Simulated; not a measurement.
## Debugging a many-body input for VBiO4 (Clinobisvanite)

Aim: the G0W0 gap of VBiO4 (Clinobisvanite). The first input has a fault.

Main program and level: unnamed code; G0W0 on LDA, plane waves, PAW.

### 1. The structure

The structure is monoclinic, space group C2/c (No. 15). Conventional cell: a = 7.247 Å, b = 11.697 Å, c = 5.090 Å, α = 90.00°, β = 134.22°, γ = 90.00°. Nearest to V lie 4 O at 1.69 to 1.77 Å. Nearest to Bi lie 8 O at 2.35 to 2.63 Å. Nearest to O lie 1 V at 1.77 Å and 2 Bi at 2.35 to 2.37 Å. Nearest to O lie 1 V at 1.69 Å and 2 Bi at 2.52 to 2.63 Å. Farther neighbours and most contacts between anions are not listed.

The cell and positions come from the Crystallography Open Database and are kept as given unless a step says otherwise. Spin-orbit coupling is left out unless a step names it. The default PAW set here is soft_2. Its files were made with PBE.

### 2. First try

The input, input.yaml:

```yaml
crystal:
  lattice:
    - [3.6235830947, -5.8486, 0.0]
    - [3.6235830947, 5.8486, 0.0]
    - [-3.5500110127, 0.0, 3.6473943918]
  atoms:
    - { symbol: V, position: [0.87, 0.13, 0.75] }
    - { symbol: V, position: [0.13, 0.87, 0.25] }
    - { symbol: Bi, position: [0.3665, 0.6335, 0.75] }
    - { symbol: Bi, position: [0.6335, 0.3665, 0.25] }
    - { symbol: O, position: [0.9383, 0.3547, 0.6388] }
    - { symbol: O, position: [0.6453, 0.0617, 0.8612] }
    - { symbol: O, position: [0.0617, 0.6453, 0.3612] }
    - { symbol: O, position: [0.3547, 0.9383, 0.1388] }
    - { symbol: O, position: [0.8113, 0.7099, 0.8796] }
    - { symbol: O, position: [0.2901, 0.1887, 0.6204] }
    - { symbol: O, position: [0.1887, 0.2901, 0.1204] }
    - { symbol: O, position: [0.7099, 0.8113, 0.3796] }
kpoints:
  mp_grid: { grid: [2, 2, 4] }
hamiltonian:
  xc: lda
scf:
  occupations: { method: fixed }
gw:
  n_empty_bands: 251
  ecut_chi: 10
  qp_bands: [v4, c4]
  qp_kpoints: band_edges
  screening: { model: contour_deformation }
```

Run with:

```bash
dft run input.yaml --threads 3 --pin off --max-ram 92160MiB --backend cuda --events-out ev --progress --plain --runs-dir out --devices 1 --max-vram 13GiB
```

Numbers of over 12 decimals in the logs are rounded to 6 here.

The log of the run:

```text
GPUs: using 1 of 1 available (devices: 1).
Engine: dft, x86_64-unknown-linux-gnu
Pseudopotentials: kind: paw
Pseudopotential: V, paw, valence charge 13, recommended cutoff 420 eV (normal), V.paw
Pseudopotential: Bi, paw, valence charge 15, recommended cutoff 420 eV (normal), Bi.paw
Pseudopotential: O, paw, valence charge 6, recommended cutoff 420 eV (normal), O.paw
Functional definition: SPW92
  exchange = slater_x
  correlation = pw_c
device memory: the entry about to start is reckoned to put 3.6 GiB on a device that reports 38.6 GiB free (of which the cap on the GPU budget leaves the run 13.0 GiB)
GPU FFT provider: cuFFT
GPU libraries: cuBLAS 13.8.2, cuFFT 12.4.0, cuSOLVER 12.3.4
Crystal: 12 atoms, lattice volume = 154.598 Å³
Basis set: ecut = 420 eV, 3041 PW (Γ)
Bands: 64, of which v1, the nominal top of the filled ones, is band 52 counted from 1 (51 counted from 0)
Symmetry: 4 space group operations
Space group: C2/c (ITA 15), of the structure as read, at distance tolerance 5.4e-5 Å
k-points: 9 of 16
Non-local potential: V, projectors of the file, l = 0: 3, l = 1: 2, l = 2: 3, l = 3: 1
Non-local potential: Bi, projectors of the file, l = 0: 2, l = 1: 2, l = 2: 2, l = 3: 2
Non-local potential: O, projectors of the file, l = 0: 2, l = 1: 2, l = 2: 1
PAW form: soft (Blöchl's): semilocal exchange-correlation on the pseudo side does not see the compensation charge
PAW frozen core: V, regenerated for the run's functional, and the local potential with it (the file was generated under x = pbe(κ = 0.804, μ = 0.219515), c = pbe(β = 0.066725))
PAW frozen core: Bi, regenerated for the run's functional, and the local potential with it (the file was generated under x = pbe(κ = 0.804, μ = 0.219515), c = pbe(β = 0.066725))
PAW frozen core: O, regenerated for the run's functional, and the local potential with it (the file was generated under x = pbe(κ = 0.804, μ = 0.219515), c = pbe(β = 0.066725))
PAW one-centre angular grid: V, 590 points (default); XC on 64 Gauss nodes
PAW one-centre angular grid: Bi, 590 points (default); XC on 64 Gauss nodes
PAW one-centre angular grid: O, 110 points (default); XC on 64 Gauss nodes
Initial density: superposition of atomic densities (neutral atoms: chi_scale 0, normalization atom), corrected by the library's trained network
Initial wavefunctions: pseudopotential atomic-orbital guess
GPU buffer pool allocated for 82944 grid points (all kernels)
GPU transforms: local potential and band sums: pruned to the plane-wave sphere, on 45×45×36
Functional: x = slater, c = lda
SCF iter   1: F=—  HF=-34338.366217 eV  |F-HF|=—  |Δ(HF+E_count)|=         —  Δρ=1.90e-2  dr2=5.25e-1  ethr=1.77e-3  ⟨swp⟩=4.1  Hψ=1726  notcnv=0  defer=74
preconditioner: auto → Resta (q_TF=auto, 2.554 Å⁻¹)  ε∞=5.2  [insulator: Δε(μ)=2.156 eV  Ē_g=13.741 eV  n_scr=36 (ndim 8)  ℏωp=28.0 eV  f_vac=0.029  ε∞_Penn≈5.2]
SCF iter   2: F=—  HF=-34338.309908 eV  |F-HF|=—  |Δ(HF+E_count)|=   5.63e-2  Δρ=1.61e-2  dr2=4.26e-1  ethr=5.05e-4  ⟨swp⟩=2.0  Hψ=914  notcnv=0  defer=81
SCF iter   3: F=—  HF=-34338.260021 eV  |F-HF|=—  |Δ(HF+E_count)|=   4.99e-2  Δρ=4.10e-3  dr2=2.70e-2  ethr=4.10e-4  ⟨swp⟩=2.0  Hψ=761  notcnv=0  defer=76
SCF iter   4: F=—  HF=-34338.255043 eV  |F-HF|=—  |Δ(HF+E_count)|=   4.98e-3  Δρ=1.50e-3  dr2=2.38e-3  ethr=2.60e-5  ⟨swp⟩=2.0  Hψ=756  notcnv=0  defer=90
SCF iter   5: F=—  HF=-34338.254612 eV  |F-HF|=—  |Δ(HF+E_count)|=   4.30e-4  Δρ=8.37e-4  dr2=1.09e-3  ethr=2.29e-6  ⟨swp⟩=2.0  Hψ=770  notcnv=0  defer=90
SCF iter   6: F=—  HF=-34338.254449 eV  |F-HF|=—  |Δ(HF+E_count)|=   1.64e-4  Δρ=1.72e-4  dr2=3.59e-5  ethr=1.05e-6  ⟨swp⟩=2.0  Hψ=716  notcnv=0  defer=59
SCF iter   7: F=—  HF=-34338.254455 eV  |F-HF|=—  |Δ(HF+E_count)|=   6.50e-6  Δρ=3.76e-5  dr2=2.15e-6  ethr=3.45e-8  ⟨swp⟩=2.0  Hψ=971  notcnv=0  defer=59
[...]
k-point 2: bands = [... 48 lower, 7.2504, 7.2504, 7.7101, 7.7101, 10.9501, 10.9501, 11.2449, 11.2449, ... 8 higher]
  k-point 8: bands = [... 48 lower, 7.2732, 7.2732, 7.8242, 7.8242, 11.0243, 11.0243, 11.2021, 11.2021, ... 8 higher]
--- G₀W₀: contour deformation, 6 samples at zero and on the imaginary axis and 1 off it, 16 q-points, 251 empty bands' worth ---
  eigenvalues of the whole cell's RPA ε∞ on this k-mesh (on a slab, of 1 + 4πα/V) = 6.6941, 7.5621, 8.2171; static W/v taken at q = 0 is 0.134507
  bands read: the sum over 303 bands ends inside a degenerate multiplet in 2 slots, whose members it reads at an even weight; the widest, k=2: bands 303 to 304 (counted from 1) at 1/2 each
  gw.qp_kpoints: band_edges: 9 of 9 stored k-points solved, in 1 pass; an edge of the gap read off the rows below is read off those points alone
  `?` marks the rows in doubt; gw_qp.tsv's column doubts and the gw_qp event give each row's grounds
    ik  band        ε_KS         Σx   Σc(E_QP)       V_xc       Z   E_QP_lin       E_QP  E_QP is
     0    49      7.1428   -23.7499     3.1730   -20.4416  0.7946     7.0071     7.0075  root
     0    50      7.4512   -25.3215     4.0209   -20.5773  0.7894     6.7174     6.7279  root
     0    51      7.5059   -25.6738     4.1162   -20.7317  0.7929     6.6666     6.6801  root
     0    52      7.6648   -25.8456     3.6972   -21.4595  0.7991     6.9677     6.9760  root
     0    53     10.6048   -15.7553    -4.5952   -23.1947  0.7903    13.6253    13.4491  root ?
     0    54     11.0444   -16.4378    -4.7099   -23.9968  0.7850    14.0704    13.8935  root ?
     0    55     11.3622   -17.1397    -5.1248   -25.0233  0.7670    14.3246    14.1210  root ?
     0    56     11.5452   -17.2110    -5.0877   -25.0572  0.7644    14.4911    14.3037  root ?
     1    49      7.1070   -25.3697     4.0397   -20.6592  0.7893     6.4271     6.4363  root
     1    50      7.2992   -25.4362     4.0581   -20.6035  0.7878     6.5121     6.5247  root
     1    51      7.5379   -25.6388     3.9601   -20.9394  0.7925     6.7881     6.7987  root
     1    52      8.0505   -24.3321     2.9529   -21.1896  0.8057     7.8603     7.8608  root
     1    53     10.6542   -15.6616    -4.4868   -22.8824  0.7894    13.5324    13.3882  root ?
     1    54     10.8115   -16.1450    -4.6215   -23.6157  0.7881    13.8305    13.6607  root ?
     1    55     11.0575   -15.9207    -4.6415   -23.1848  0.7837    13.8398    13.6802  root ?
     1    56     11.2192   -16.6415    -4.8769   -24.3260  0.7781    14.2159    14.0268  root ?
     2    49      7.2504   -25.2599     3.9814   -20.5875  0.7887     6.5496     6.5594  root
     2    50      7.2504   -25.2599     3.9814   -20.5875  0.7887     6.5496     6.5594  root
     2    51      7.7101   -24.4847     3.2036   -21.0072  0.8046     7.4351     7.4362  root
     2    52      7.7101   -24.4847     3.2036   -21.0072  0.8046     7.4351     7.4362  root
     2    53     10.9501   -16.4144    -4.7543   -23.8893  0.7795    13.8434    13.6708  root ?
     2    54     10.9501   -16.4144    -4.7543   -23.8893  0.7795    13.8434    13.6708  root ?
     2    55     11.2449   -15.7679    -4.6839   -23.1410  0.7859    14.0943    13.9341  root ?
     2    56     11.2449   -15.7679    -4.6839   -23.1410  0.7859    14.0943    13.9341  root ?
     3    49      7.1263   -25.3434     4.1076   -20.4271  0.7860     6.3034     6.3178  root
     3    50      7.1378   -25.1791     3.9811   -20.5091  0.7888     6.4392     6.4489  root
[...]
3    53     10.3954   -15.5720    -4.5260   -22.9565  0.7905    13.4199    13.2540  root ?
     3    54     10.8194   -15.8624    -4.7272   -23.3432  0.7832    13.7440    13.5730  root ?
[...]
7    52      7.6698   -25.1868     3.5950   -21.0858  0.7986     7.1596     7.1639  root
[...]
7    56     11.3152   -15.8890    -4.6846   -23.3028  0.7866    14.2081    14.0443  root ?
     8    49      7.2732   -25.4099     4.0888   -20.5104  0.7887     6.4488     6.4626  root
     8    50      7.2732   -25.4099     4.0888   -20.5104  0.7887     6.4488     6.4626  root
     8    51      7.8242   -24.5536     3.1259   -21.1871  0.8068     7.5827     7.5836  root
     8    52      7.8242   -24.5536     3.1259   -21.1871  0.8068     7.5827     7.5836  root
     8    53     11.0243   -16.6368    -4.9198   -24.3312  0.7750    13.9871    13.7989  root ?
     8    54     11.0243   -16.6368    -4.9198   -24.3312  0.7750    13.9871    13.7989  root ?
     8    55     11.2021   -15.8558    -4.6629   -23.2315  0.7869    14.0775    13.9150  root ?
     8    56     11.2021   -15.8558    -4.6629   -23.2315  0.7869    14.0775    13.9150  root ?
[key lines of the parts left out:]
SCF converged after 9 iterations
Free energy (F): -34338.254456 eV
Fermi energy:    8.050453 eV
```

The job ended after 11 s (1 × NVIDIA H100 80GB HBM3 (shared by 6 runs) with 3 threads of AMD EPYC 7R13 (Zen 3), shared host; peak memory 1.3 GiB).

**What went wrong?**

The run ended normally, though the input holds a fault or crude settings.

The fault: screening cutoff of 10 eV. Nearly all local fields and short-range correlation are left out.

It printed a gap of 5.39 eV, which is an artefact of the settings.

### 3. A better input

Now the one-shot GW correction: screening in the RPA, then the self-energy of the levels asked for.

Changes to input.yaml since step 2:

```diff
@@ -19,3 +19,3 @@
 kpoints:
-  mp_grid: { grid: [2, 2, 4] }
+  mp_grid: { grid: [4, 4, 4] }
 hamiltonian:
@@ -25,4 +25,4 @@
 gw:
-  n_empty_bands: 251
-  ecut_chi: 10
+  n_empty_bands: 394
+  ecut_chi: 108
   qp_bands: [v4, c4]
```

The log of the run:

```text
GPUs: using 1 of 1 available (devices: 1).
[...]
GPU FFT provider: cuFFT
GPU libraries: cuBLAS 13.8.2, cuFFT 12.4.0, cuSOLVER 12.3.4
Crystal: 12 atoms, lattice volume = 154.598 Å³
Basis set: ecut = 420 eV, 3041 PW (Γ)
Bands: 64, of which v1, the nominal top of the filled ones, is band 52 counted from 1 (51 counted from 0)
Symmetry: 4 space group operations
[...]
k-points: 24 of 64
[...]
GPU buffer pool allocated for 82944 grid points (all kernels)
[...]
SCF iter   1: F=—  HF=-34338.364183 eV  |F-HF|=—  |Δ(HF+E_count)|=         —  Δρ=1.90e-2  dr2=5.22e-1  ethr=1.77e-3  ⟨swp⟩=4.0  Hψ=4600  notcnv=0  defer=201
[...]
SCF iter   9: F=-34338.252701 eV  HF=-34338.252701 eV  |F-HF|=1.59e-8  |Δ(HF+E_count)|=   4.33e-8  Δρ=3.82e-6  dr2=2.85e-8  ethr=9.62e-11  ⟨swp⟩=8.6  Hψ=5237  notcnv=0
SCF 1 converged in 9 iterations: F = -34338.252701 eV  dr2 = 2.85e-8
[...]
0    49      7.1428   -23.6909     3.2906   -20.4413  0.7243     7.1838     7.1839  root
     0    50      7.4507   -25.2881     4.6131   -20.5770  0.7079     7.3526     7.3528  root
     0    51      7.5070   -25.6521     4.8140   -20.7314  0.7127     7.4001     7.4003  root
     0    52      7.6654   -25.7979     4.3073   -21.4595  0.7205     7.6343     7.6344  root
     0    53     10.6044   -15.8026    -5.8718   -23.1949  0.7249    12.1790    12.1249  root
     0    54     11.0442   -16.4836    -5.9821   -23.9966  0.7166    12.6369    12.5751  root
     0    55     11.3615   -17.1499    -6.3517   -25.0239  0.6894    12.9710    12.8839  root
     0    56     11.5448   -17.2217    -6.3711   -25.0574  0.6881    13.0966    13.0094  root
[...]
23    53     11.0238   -16.6484    -6.1813   -24.3320  0.7003    12.5992    12.5262  root
    23    54     11.0238   -16.6484    -6.1813   -24.3320  0.7003    12.5992    12.5262  root
    23    55     11.2017   -15.8890    -5.8503   -23.2312  0.7217    12.7511    12.6937  root
    23    56     11.2017   -15.8890    -5.8503   -23.2312  0.7217    12.7511    12.6937  root
[key lines of the parts left out:]
SCF converged after 9 iterations
Free energy (F): -34338.252701 eV
Fermi energy:    8.072697 eV
```

It took 78 s on 1 × NVIDIA H100 80GB HBM3 (shared by 6 runs) with 3 threads; peak memory 2.3 GiB.

This step gave:

* bands summed: 446
* RPA ε∞ on this mesh (eigenvalues): 5.991, 6.938, 7.350
* plane waves in the screening matrix: 401
* q-points in the mesh: 64
* G0W0 gap on the mesh: 3.684 eV
* k of the valence top: 0.25, 0.25, 0
* k of the conduction bottom: 0, -0.5, -0.5
* starting gap on the mesh: 2.276 eV
* Z at the valence top: 0.7346
* Z at the conduction bottom: 0.7230
* least direct G0W0 gap on the computed points: 3.710 eV

The gap on the mesh goes from 2.28 eV to 3.68 eV, a correction of +1.41 eV. Between the two edge states, bare exchange in place of the xc potential would open the gap by 10.72 eV, and correlation takes back 9.31 eV.

### 4. Outcome

| Property | Result |
| --- | --- |
| first try | converged after 11 s |
| better run | G0W0 gap on the mesh 3.68 eV (4×4×4 mesh, 394 empty bands, screening to 108 eV) |

The second run differs in: mesh, empty bands and screening cutoff (eV). Bands and cutoff are finite, so the gap is not at the basis limit. The miss can reach some tenths of an eV and take either sign; the mesh is an error of its own. Where an edge is built on 6p states of lead, bismuth or thallium, scalar-relativistic gaps usually stand too wide, by a few tenths to over one eV. The runs have no spin polarisation. For a closed low-spin shell that is the natural state; where a d or f shell is open it is a constraint, and the gap is then not the crystal's own. With d states at the gap, one-shot GW leans hard on its start. The many-body steps are scalar-relativistic: spin-orbit coupling is not in them.

[Paths, hosts, dates, memory and timing lines, banners, echoed tables and standing remarks are left out of the program output.]

[Logs are printed without paths, hosts, clocks, repeated set-up lines and the standing remarks that a program may print on its own settings, such as how far it seeks lower states.]

[Runs of the session that timed out or met a known fault of the program may be left out.]

[Cells called generated may have been cut or substituted from an entry of the Crystallography Open Database or the Materials Project.]

[Hosts, paths, dates, database ids (printed as entryN), source tags and the programs' standing remarks are cut or masked in the printed files.]
